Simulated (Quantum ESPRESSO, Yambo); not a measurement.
Related calculations, starting from AlN (F-43m).

```xyz
2
Lattice="0.0000 2.1840 2.1840 2.1840 0.0000 2.1840 2.1840 2.1840 0.0000" Properties=species:S:1:pos:R:3 pbc="T T T"
Al    0.0000    0.0000    0.0000
N     3.2760    3.2760    3.2760
```

The cell and positions are those that the Materials Project relaxed with its own functionals (PBE, PBE+U or r2SCAN), kept fixed. This is not the form that AlN usually takes at ambient conditions.

G0W0 on PBE (4×4×4 mesh, Godby-Needs plasmon pole) with the screening cutoff raised and the other setting held. Program: Yambo 5.3.0.

| run | 1000 × cutoff^(−3/2) (eV^(−3/2)) | G0W0 gap (eV) |
| --- | --- | --- |
| 66 bands, screening to 442.2 eV | 0.1075 | 4.440 |
| 66 bands, screening to 353.7 eV | 0.1503 | 4.438 |
| 66 bands, screening to 142.9 eV | 0.5854 | 4.388 |
| 66 bands, screening to 88.4 eV | 1.203 | 4.288 |

Q: Fit the values against 1000 × cutoff^(−3/2) by a straight line and predict the withheld run, 66 bands, screening to 285.7 eV (1000 × cutoff^(−3/2) = 0.2071). How good is the prediction?

Least squares: the means are x = 0.5116 and y = 4.388 eV; Σ(x − x̄)(y − ȳ) = -0.1079 and Σ(x − x̄)² = 0.7775, so the slope is -0.1387.

G0W0: 4.459 −0.1387 x eV, with an r.m.s. residual of 0.006 eV. It predicts 4.431 eV; the run gave 4.436 eV, a miss of +0.005 eV, 3 % of the range of the series. The prediction is good.

With all rows in place the slope between neighbours lies between -0.1622 and -0.03271, so the series is no line and its intercept is not to be trusted; the two rows nearest to it give 4.445 eV.

Bands and cutoff are coupled, so one setting never gives the basis limit.

Limits: not at the basis limit; coarse k mesh.

Wall times in the study that this comes from, which may hold more runs than are used here (PBE, AlN, 2 atoms, cutoff 72 Ry), all on 4 MPI ranks of Arm Neoverse V1, shared host:

| program | run | k-mesh | bands | wall time |
| --- | --- | --- | --- | --- |
| Quantum ESPRESSO's pw.x | SCF | 8×8×8 | – | 2.5 s |
| Quantum ESPRESSO's pw.x | states at fixed density | 4×4×4 | 249 | 9.6 s |

Each time is that of one step. Some steps read the files of earlier runs, which need not all be listed here.

[Paths, hosts, dates, memory and timing lines, banners, echoed tables and standing remarks are left out of the program output.]

[Logs are printed without paths, hosts, clocks, repeated set-up lines and the standing remarks that a program may print on its own settings, such as how far it seeks lower states.]

[Runs of the session that timed out or met a known fault of the program may be left out.]

[Hosts, paths, dates, database ids (printed as entryN), source tags and the programs' standing remarks are cut or masked in the printed files.]

[This study's Quantum ESPRESSO runs used version 7.5.]
